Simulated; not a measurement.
# AgI (Fm-3m): converging a phonon calculation

How do the frequencies of AgI (Fm-3m) move with q mesh, k mesh and cutoff?

Calculated with an electronic-structure code; DFT LDA, scalar-relativistic, plane waves, PAW; PAW set soft_1.

Report form: the programs' logs are mostly left out.

## (1) Set-up

The structure is cubic, space group Fm-3m (No. 225). Conventional cell: a = 5.900 Å, b = 5.900 Å, c = 5.900 Å, α = 90.00°, β = 90.00°, γ = 90.00°. Nearest to Ag lie 6 I at 2.95 Å. Nearest to I lie 6 Ag at 2.95 Å. Farther neighbours and most contacts between anions are not listed.

## (2) Tight relaxation

Phonons need a cell at rest on their own settings, so the relaxation is repeated with tight tolerances on forces and stress, using the mesh and the filling of the phonon run that follows.

File input.yaml:

```yaml
crystal:
  lattice:
    - [0.0, 2.950207458, 2.950207458]
    - [2.950207458, 0.0, 2.950207458]
    - [2.950207458, 2.950207458, 0.0]
  atoms:
    - { symbol: Ag, position: [0.0, 0.0, 0.0] }
    - { symbol: I, position: [0.5, 0.5, 0.5] }
kpoints:
  mp_grid: { grid: [12, 12, 12] }
hamiltonian:
  xc: lda
  pseudopotentials: { kind: paw, paw: { folder: soft_1 }, xc_functional: pbe }
scf:
  occupations: { method: gaussian, width: 0.01 }
output:
  forces: true
  stress: true
  eigenvalues: true
relax:
  adjacent_minimum: "off"
  f_tol: 0.001
  max_steps: 60
  cell: { stress_tol: 0.01 }
```

Run with:

```bash
$ dft run input.yaml --threads 4 --pin off --max-ram 10240MiB --backend cpu --events-out ev --progress --plain --runs-dir out
```

It took 4.3 s on 4 threads of Arm Neoverse V1, shared host; peak memory 0.39 GiB; 16 s of CPU time.

Little changed from the start: no atom moved by 0.005 Å and no cell edge by 0.1 %.

Numbers from this step:

| Property | Result |
| --- | --- |
| pressure | 1.19e-5 GPa |
| gap on the k-mesh | 0.1593 eV |
| volume per atom | 25.67 Å³ |
| direct gap on mesh | 2.544 eV |

The forces vanish by symmetry and the pressure is 0.000 GPa, within the tolerances set. The cell now holds 25.67 Å³/atom.

## (3) Response at finite wavevector

Stability and thermal properties need the whole zone. Linear response on a 4×4×4 q mesh gives force constants as far as a supercell of that size would.

input.yaml, the sections that differ from step 2:

```yaml
crystal:
  lattice:
    - [0.0, 2.9498348938, 2.9498348938]
    - [2.9498348938, 0.0, 2.9498348938]
    - [2.9498348938, 2.9498348938, 0.0]
  atoms:
    - { symbol: Ag, position: [0.0, 0.0, 0.0] }
    - { symbol: I, position: [0.5, 0.5, 0.5] }
output:
  eigenvalues: true
phonons:
  method: dfpt
  qmesh: [4, 4, 4]
  temperatures: { t_max: 1000, t_step: 50 }
  qpath:
    path:
      - [[0.0, 0.0, 0.0], [0.5, 0.0, 0.5], [0.625, 0.25, 0.625]]
      - [[0.375, 0.375, 0.75], [0.0, 0.0, 0.0], [0.5, 0.5, 0.5], [0.5, 0.25, 0.75], [0.5, 0.0, 0.5]]
    npoints: 10
# kpoints, hamiltonian, scf: as in step 2
# relax: removed
```

Elapsed: 8.2 min, on 4 threads; peak memory 4.1 GiB.

This step gave:

```yaml
sum_rule_residual_before_enforcement: 4.21e-5 eV/Å²
lowest_frequency_on_the_path: -26.03 cm⁻¹
point_group: m-3m
highest_frequency_on_the_path_or_at_a_solved_wavevector: 118.7 cm⁻¹
highest_optical_mode_at_the_zone_centre_no_lo_to_term: 74.41 cm⁻¹
lowest_optical_zone_centre_mode: 74.41 cm⁻¹
lowest_mode_on_the_q_mesh_acoustic_modes_at_gamma_apart: -26.03 cm⁻¹
```

Frequencies (cm⁻¹) solved at each irreducible wavevector; negative means imaginary. Frequencies by wavevector, by row:

| q in reciprocal lattice units | star | mode 1 | mode 2 | mode 3 | mode 4 | mode 5 | mode 6 |
| --- | --- | --- | --- | --- | --- | --- | --- |
| 0 0 0 | 1 | 0 | 0 | 0 | 74.4 | 74.4 | 74.4 |
| 0 0 0.25 | 8 | 32.3 | 32.3 | 67.1 | 69.8 | 69.8 | 110.9 |
| 0 0 -0.5 | 4 | -26 | -26 | 67.8 | 67.8 | 94.2 | 116.5 |
| 0 0.25 0.25 | 6 | 26.2 | 26.2 | 79.1 | 86.8 | 86.8 | 92.5 |
| 0 0.25 -0.5 | 24 | 41.5 | 57 | 63.3 | 80.6 | 91.9 | 114.2 |
| 0 0.25 -0.25 | 12 | 22.3 | 37.5 | 68.4 | 85.1 | 99.2 | 104.3 |
| 0 -0.5 -0.5 | 3 | 32.4 | 32.4 | 48.8 | 96.7 | 96.7 | 118.7 |
| 0.25 -0.5 -0.25 | 6 | 42.9 | 42.9 | 76.4 | 83.8 | 108.6 | 108.6 |

Interpolated from a 4×4×4 q mesh, with the LO-TO term (at Γ the limit along the path; where Γ stands inside the path, tables give the limit on arrival). Phonon branches along the path, in cm⁻¹:

| point | branch 1 | branch 2 | branch 3 | branch 4 | branch 5 | branch 6 |
| --- | --- | --- | --- | --- | --- | --- |
| Γ | 0 | 0 | 0 | 74 | 74 | 103 |
| halfway | 26 | 26 | 79 | 87 | 87 | 93 |
| X | 32 | 32 | 49 | 97 | 97 | 119 |
| halfway | 37 | 44 | 48 | 93 | 100 | 118 |
| U | 44 | 46 | 64 | 83 | 105 | 114 |
| jump to K | 44 | 46 | 64 | 83 | 105 | 114 |
| halfway | 28 | 32 | 66 | 77 | 90 | 104 |
| Γ | 0 | 0 | 0 | 74 | 74 | 103 |
| halfway | 32 | 32 | 67 | 70 | 70 | 111 |
| L | -26 | -26 | 68 | 68 | 94 | 116 |
| halfway | 39 | 54 | 67 | 78 | 90 | 115 |
| W | 43 | 43 | 76 | 84 | 109 | 109 |
| halfway | 36 | 48 | 55 | 93 | 101 | 116 |
| X | 32 | 32 | 49 | 97 | 97 | 119 |

Symmetry leaves 8 wavevectors to solve. The lowest mode among them, the acoustic zeros apart, lies at q = (0, 0, -0.5) and is imaginary, 26.0i cm⁻¹, so the energy falls along it.

## (4) Another q mesh, q mesh 2×2×2

The q mesh is changed to 2×2×2, to see how far the force constants must reach.

Changes to input.yaml since step 3:

```diff
@@ -19,3 +19,3 @@
   method: dfpt
-  qmesh: [4, 4, 4]
+  qmesh: [2, 2, 2]
   temperatures: { t_max: 1000, t_step: 50 }
```

Wall time 2 min (4 threads); peak memory 1.4 GiB; 7.7 min of CPU time.

Frequencies (cm⁻¹) solved at each irreducible wavevector; negative means imaginary. Frequencies by wavevector, by row:

| q in reciprocal lattice units | star | mode 1 | mode 2 | mode 3 | mode 4 | mode 5 | mode 6 |
| --- | --- | --- | --- | --- | --- | --- | --- |
| 0 0 0 | 1 | 0 | 0 | 0 | 74.4 | 74.4 | 74.4 |
| 0 0 -0.5 | 4 | -26 | -26 | 67.8 | 67.8 | 94.2 | 116.5 |
| 0 -0.5 -0.5 | 3 | 32.4 | 32.4 | 48.8 | 96.7 | 96.7 | 118.7 |

Interpolated from a 2×2×2 q mesh, rough between the solved points, with the LO-TO term (at Γ the limit along the path; where Γ stands inside the path, tables give the limit on arrival). Phonon branches along the path, in cm⁻¹:

| point | branch 1 | branch 2 | branch 3 | branch 4 | branch 5 | branch 6 |
| --- | --- | --- | --- | --- | --- | --- |
| Γ | 0 | 0 | 0 | 74 | 74 | 103 |
| halfway | 21 | 21 | 77 | 85 | 85 | 86 |
| X | 32 | 32 | 49 | 97 | 97 | 119 |
| halfway | 32 | 42 | 48 | 93 | 98 | 116 |
| U | 30 | 46 | 61 | 83 | 100 | 110 |
| jump to K | 30 | 46 | 61 | 83 | 100 | 110 |
| halfway | 9 | 22 | 62 | 76 | 87 | 102 |
| Γ | 0 | 0 | 0 | 74 | 74 | 103 |
| halfway | -3 | -3 | 66 | 69 | 69 | 110 |
| L | -26 | -26 | 68 | 68 | 94 | 116 |
| halfway | 25 | 38 | 71 | 72 | 92 | 112 |
| W | 42 | 42 | 68 | 75 | 106 | 106 |
| halfway | 36 | 47 | 48 | 90 | 99 | 114 |
| X | 32 | 32 | 49 | 97 | 97 | 119 |

The highest branch reaches 119 cm⁻¹ on this path, at X. A branch goes imaginary (drawn negative), down to -26 cm⁻¹ at L, so this structure is not a minimum of the harmonic energy.

## (5) Another q mesh, q mesh 3×3×3

The q mesh is changed to 3×3×3, to see how far the force constants must reach.

Changes to input.yaml since step 4:

```diff
@@ -19,3 +19,3 @@
   method: dfpt
-  qmesh: [2, 2, 2]
+  qmesh: [3, 3, 3]
   temperatures: { t_max: 1000, t_step: 50 }
```

The job ended after 4.1 min (4 threads; peak memory 2.4 GiB; 16 min of CPU time).

## (6) Another q mesh, q mesh 6×6×6

The q mesh is changed to 6×6×6, to see how far the force constants must reach.

Changes to input.yaml since step 5:

```diff
@@ -19,3 +19,3 @@
   method: dfpt
-  qmesh: [3, 3, 3]
+  qmesh: [6, 6, 6]
   temperatures: { t_max: 1000, t_step: 50 }
```

Elapsed: 25 min, on 4 threads; peak memory 4.1 GiB.

## (7) Comparing the runs

Times are for 4 threads of Arm Neoverse V1, shared host. Results by setting:

| no. | q mesh | k-mesh | lowest frequency on the path (cm⁻¹) | time | memory (GiB) |
| --- | --- | --- | --- | --- | --- |
| 1 | 2×2×2 | 12×12×12 | -26.03 | 2 min | 1.4 |
| 2 | 3×3×3 | 12×12×12 | 0 | 4.1 min | 2.4 |
| 3 | 6×6×6 | 12×12×12 | -26.03 | 25 min | 4.1 |

The runs together. The phonon density of states by wavenumber; read off at these points; values in 1/cm⁻¹/cell:

| wavenumber (cm⁻¹) | 2×2×2, 12×12×12 | 3×3×3, 12×12×12 | 6×6×6, 12×12×12 |
| --- | --- | --- | --- |
| -27.0 | 0 | - | 0 |
| -23.0 | 0.00438 | - | 2.6e-4 |
| -19.0 | 0.00712 | - | 6.6e-4 |
| -15.0 | 0.00659 | - | 5.4e-4 |
| -11.0 | 0.00667 | - | 7.2e-4 |
| -7.0 | 0.00636 | - | 9.0e-4 |
| -3.0 | 0.0067 | - | 0.00108 |
| 1.0 | 0.00766 | 1.5e-5 | 0.00129 |
| 5.0 | 0.0127 | 2.8e-4 | 0.00174 |
| 9.0 | 0.0316 | 0.00166 | 0.00305 |
| 13.0 | 0.0316 | 0.00390 | 0.00468 |
| 17.0 | 0.0326 | 0.00747 | 0.00768 |
| 21.0 | 0.0373 | 0.0131 | 0.0141 |
| 25.0 | 0.0429 | 0.0216 | 0.0237 |
| 29.0 | 0.0565 | 0.0443 | 0.0399 |
| 33.0 | 0.0699 | 0.0780 | 0.0733 |
| 37.0 | 0.047 | 0.0889 | 0.0764 |
| 41.0 | 0.0446 | 0.0962 | 0.0845 |
| 45.0 | 0.0442 | 0.0571 | 0.0616 |
| 47.0 | 0.0413 | 0.0765 | 0.0613 |
| 51.0 | 0.0150 | 0.0473 | 0.0541 |
| 55.0 | 0.0201 | 0.0134 | 0.0408 |
| 59.0 | 0.0338 | 0.0221 | 0.0186 |
| 63.0 | 0.0873 | 0.0520 | 0.0443 |
| 67.0 | 0.0767 | 0.0953 | 0.121 |
| 71.0 | 0.0600 | 0.0722 | 0.0687 |
| 75.0 | 0.0754 | 0.0568 | 0.0538 |
| 79.0 | 0.0702 | 0.0722 | 0.0805 |
| 83.0 | 0.0776 | 0.0668 | 0.0990 |
| 87.0 | 0.0525 | 0.0549 | 0.0766 |
| 91.0 | 0.0852 | 0.0600 | 0.0574 |
| 95.0 | 0.0539 | 0.0507 | 0.0427 |
| 99.0 | 0.0551 | 0.0517 | 0.0426 |
| 103.0 | 0.0623 | 0.0657 | 0.0525 |
| 107.0 | 0.0743 | 0.0463 | 0.0547 |
| 109.0 | 0.0876 | 0.0450 | 0.0597 |
| 111.0 | 0.0864 | 0.0661 | 0.0873 |
| 115.0 | 0.0335 | 0.0901 | 0.0947 |
| 119.0 | 4.1e-4 | 0.0132 | 9.2e-4 |

The runs together, line Ag. The partial phonon density of states, Ag by wavenumber; read off at these points; values in 1/cm⁻¹/cell:

| wavenumber (cm⁻¹) | 2×2×2, 12×12×12 | 3×3×3, 12×12×12 | 6×6×6, 12×12×12 |
| --- | --- | --- | --- |
| -30.0 | 0 | - | 0 |
| -25.0 | 3.4e-5 | - | 0 |
| -20.0 | 2.5e-4 | - | 0 |
| -15.0 | 4.4e-4 | - | 0 |
| -10.0 | 4.7e-4 | - | 0 |
| -5.0 | 2.1e-4 | 8.1e-7 | 1.5e-6 |
| 0.0 | 6.9e-4 | 5.9e-5 | 5.8e-5 |
| 5.0 | 0.00289 | 2.8e-4 | 1.6e-4 |
| 10.0 | 0.00767 | 9.7e-4 | 6.7e-4 |
| 15.0 | 0.00814 | 0.00276 | 0.00186 |
| 20.0 | 0.00909 | 0.00550 | 0.00338 |
| 25.0 | 0.0136 | 0.00995 | 0.00777 |
| 30.0 | 0.0262 | 0.0174 | 0.0183 |
| 32.8 | 0.0293 | 0.0232 | 0.0282 |
| 35.0 | 0.0267 | 0.0293 | 0.0343 |
| 40.0 | 0.0233 | 0.0427 | 0.0407 |
| 41.2 | 0.0244 | 0.0439 | 0.0429 |
| 45.0 | 0.0233 | 0.0408 | 0.0405 |
| 50.0 | 0.0161 | 0.0328 | 0.0335 |
| 55.0 | 0.0147 | 0.0141 | 0.0232 |
| 60.0 | 0.0400 | 0.0226 | 0.0191 |
| 65.0 | 0.0656 | 0.0714 | 0.0660 |
| 66.5 | 0.0661 | 0.0778 | 0.0774 |
| 67.5 | 0.0644 | 0.0760 | 0.0776 |
| 70.0 | 0.0535 | 0.0607 | 0.0588 |
| 75.0 | 0.0468 | 0.0437 | 0.0386 |
| 80.0 | 0.0464 | 0.0426 | 0.0540 |
| 82.3 | 0.0486 | 0.0423 | 0.0591 |
| 85.0 | 0.0430 | 0.0432 | 0.0547 |
| 90.0 | 0.0449 | 0.0375 | 0.0339 |
| 91.7 | 0.0474 | 0.0402 | 0.0256 |
| 95.0 | 0.0311 | 0.0291 | 0.0170 |
| 100.0 | 0.0184 | 0.0174 | 0.0130 |
| 105.0 | 0.0155 | 0.0144 | 0.0148 |
| 110.0 | 0.0143 | 0.00907 | 0.0134 |
| 115.0 | 0.00462 | 0.00853 | 0.0106 |
| 120.0 | 3.5e-4 | 0.00210 | 7.2e-4 |
| 125.0 | 0 | 1.5e-4 | 8.0e-7 |
| 130.0 | 0 | 0 | 0 |

## (8) Another k mesh, k-mesh 4×4×4, q mesh 2×2×2

The k mesh is changed to 4×4×4 on a small fixed q mesh, to find the coarsest that serves.

Changes to input.yaml since step 6:

```diff
@@ -9,3 +9,3 @@
 kpoints:
-  mp_grid: { grid: [12, 12, 12] }
+  mp_grid: { grid: [4, 4, 4] }
 hamiltonian:
@@ -19,3 +19,3 @@
   method: dfpt
-  qmesh: [6, 6, 6]
+  qmesh: [2, 2, 2]
   temperatures: { t_max: 1000, t_step: 50 }
```

The job ended after 15 s (4 threads; peak memory 0.49 GiB).

The run finished; it serves as a test, and its numbers are not taken as the result.

## (9) Another k mesh, k-mesh 6×6×6, q mesh 2×2×2

The k mesh is changed to 6×6×6 on a small fixed q mesh, to find the coarsest that serves.

Changes to input.yaml since step 8:

```diff
@@ -9,3 +9,3 @@
 kpoints:
-  mp_grid: { grid: [4, 4, 4] }
+  mp_grid: { grid: [6, 6, 6] }
 hamiltonian:
```

Run time: 25 s. Hardware: 4 threads; peak memory 0.52 GiB; 91 s of CPU time.

The run finished; it serves as a test, and its numbers are not taken as the result.

## (10) Another k mesh, k-mesh 8×8×8, q mesh 2×2×2

The k mesh is changed to 8×8×8 on a small fixed q mesh, to find the coarsest that serves.

Changes to input.yaml since step 9:

```diff
@@ -9,3 +9,3 @@
 kpoints:
-  mp_grid: { grid: [6, 6, 6] }
+  mp_grid: { grid: [8, 8, 8] }
 hamiltonian:
```

The job ended after 44 s (4 threads; peak memory 0.7 GiB).

Frequencies (cm⁻¹) solved at each irreducible wavevector; negative means imaginary. Frequencies by wavevector, by row:

| q in reciprocal lattice units | star | mode 1 | mode 2 | mode 3 | mode 4 | mode 5 | mode 6 |
| --- | --- | --- | --- | --- | --- | --- | --- |
| 0 0 0 | 1 | 0 | 0 | 0 | 74.3 | 74.3 | 74.3 |
| 0 0 -0.5 | 4 | -43.2 | -43.2 | 67.8 | 67.8 | 94.2 | 116.5 |
| 0 -0.5 -0.5 | 3 | 32.3 | 32.3 | 48.6 | 96.5 | 96.5 | 118.7 |

The highest optical mode at the zone centre (no LO-TO term) is 74.3 cm⁻¹, -0.1 cm⁻¹ against the base run.

## (11) Another k mesh, q mesh 2×2×2

The k mesh is changed to 12×12×12 on a small fixed q mesh, to find the coarsest that serves.

Changes to input.yaml since step 10:

```diff
@@ -9,3 +9,3 @@
 kpoints:
-  mp_grid: { grid: [8, 8, 8] }
+  mp_grid: { grid: [12, 12, 12] }
 hamiltonian:
```

The job ended after 1.9 min (4 threads; peak memory 1.4 GiB; 7.5 min of CPU time).

The highest optical mode at the zone centre (no LO-TO term) is 74.4 cm⁻¹, +0.0 cm⁻¹ against the base run.

## (12) Another k mesh, k-mesh 18×18×18, q mesh 2×2×2

The k mesh is changed to 18×18×18 on a small fixed q mesh, to find the coarsest that serves.

Changes to input.yaml since step 11:

```diff
@@ -9,3 +9,3 @@
 kpoints:
-  mp_grid: { grid: [12, 12, 12] }
+  mp_grid: { grid: [18, 18, 18] }
 hamiltonian:
```

Elapsed: 4.5 min, on 4 threads; peak memory 3.8 GiB; 17 min of CPU time.

The highest optical mode at the zone centre (no LO-TO term) is 74.4 cm⁻¹, +0.0 cm⁻¹ against the base run.

## (13) The series together

Times are for 4 threads of Arm Neoverse V1, shared host. The series side by side:

| no. | k-mesh | lowest mode on the q mesh (acoustic modes at Γ apart) (cm⁻¹) | highest frequency on the path or at a solved wavevector (cm⁻¹) | time | memory (GiB) |
| --- | --- | --- | --- | --- | --- |
| 1 | 8×8×8 | -43.18 | 118.7 | 44 s | 0.70 |
| 2 | 12×12×12 | -26.03 | 118.7 | 1.9 min | 1.4 |
| 3 | 18×18×18 | -21.98 | 118.8 | 4.5 min | 3.8 |

The runs together. The phonon density of states by wavenumber; read off at these points; values in 1/cm⁻¹/cell:

| wavenumber (cm⁻¹) | 8×8×8 | 12×12×12 | 18×18×18 |
| --- | --- | --- | --- |
| -43.0 | 5.5e-4 | - | - |
| -39.0 | 0.00852 | - | - |
| -35.0 | 0.0124 | - | - |
| -29.0 | 0.0191 | - | - |
| -25.0 | 0.0217 | 0.0015 | - |
| -21.0 | 0.019 | 0.00641 | 0.00108 |
| -17.0 | 0.0170 | 0.00691 | 0.00487 |
| -13.0 | 0.0166 | 0.00658 | 0.00553 |
| -7.0 | 0.0175 | 0.00636 | 0.00392 |
| -3.0 | 0.0209 | 0.0067 | 0.0044 |
| 1.0 | 0.0131 | 0.00766 | 0.0052 |
| 5.0 | 0.0127 | 0.0127 | 0.00909 |
| 9.0 | 0.0143 | 0.0316 | 0.0190 |
| 13.0 | 0.0179 | 0.0316 | 0.0368 |
| 19.0 | 0.0233 | 0.0348 | 0.0388 |
| 23.0 | 0.0293 | 0.0398 | 0.0426 |
| 27.0 | 0.0376 | 0.0488 | 0.0500 |
| 31.0 | 0.0531 | 0.0673 | 0.0714 |
| 35.0 | 0.0401 | 0.0535 | 0.0566 |
| 41.0 | 0.0380 | 0.0446 | 0.0469 |
| 45.0 | 0.0332 | 0.0442 | 0.0459 |
| 49.0 | 0.0173 | 0.0165 | 0.0181 |
| 53.0 | 0.017 | 0.0163 | 0.0161 |
| 57.0 | 0.0270 | 0.0255 | 0.0253 |
| 63.0 | 0.0901 | 0.0873 | 0.0866 |
| 67.0 | 0.0822 | 0.0767 | 0.0759 |
| 71.0 | 0.0548 | 0.0600 | 0.0615 |
| 75.0 | 0.0776 | 0.0754 | 0.0728 |
| 79.0 | 0.0686 | 0.0702 | 0.0705 |
| 83.0 | 0.0752 | 0.0776 | 0.0780 |
| 89.0 | 0.0598 | 0.0570 | 0.0568 |
| 91.0 | 0.0925 | 0.0852 | 0.0829 |
| 93.0 | 0.0657 | 0.0717 | 0.0734 |
| 97.0 | 0.0562 | 0.0573 | 0.0575 |
| 101.0 | 0.0504 | 0.0526 | 0.0529 |
| 105.0 | 0.0604 | 0.0561 | 0.0562 |
| 109.0 | 0.0857 | 0.0876 | 0.0878 |
| 111.0 | 0.0784 | 0.0864 | 0.0876 |
| 115.0 | 0.0314 | 0.0335 | 0.0339 |
| 119.0 | 2.7e-4 | 4.1e-4 | 4.4e-4 |

[end of part 1 of 2]

[Logs are printed without paths, hosts, clocks, repeated set-up lines and the standing remarks that a program may print on its own settings, such as how far it seeks lower states.]

[Hosts, paths, dates, database ids (printed as entryN), source tags and the programs' standing remarks are cut or masked in the printed files.]
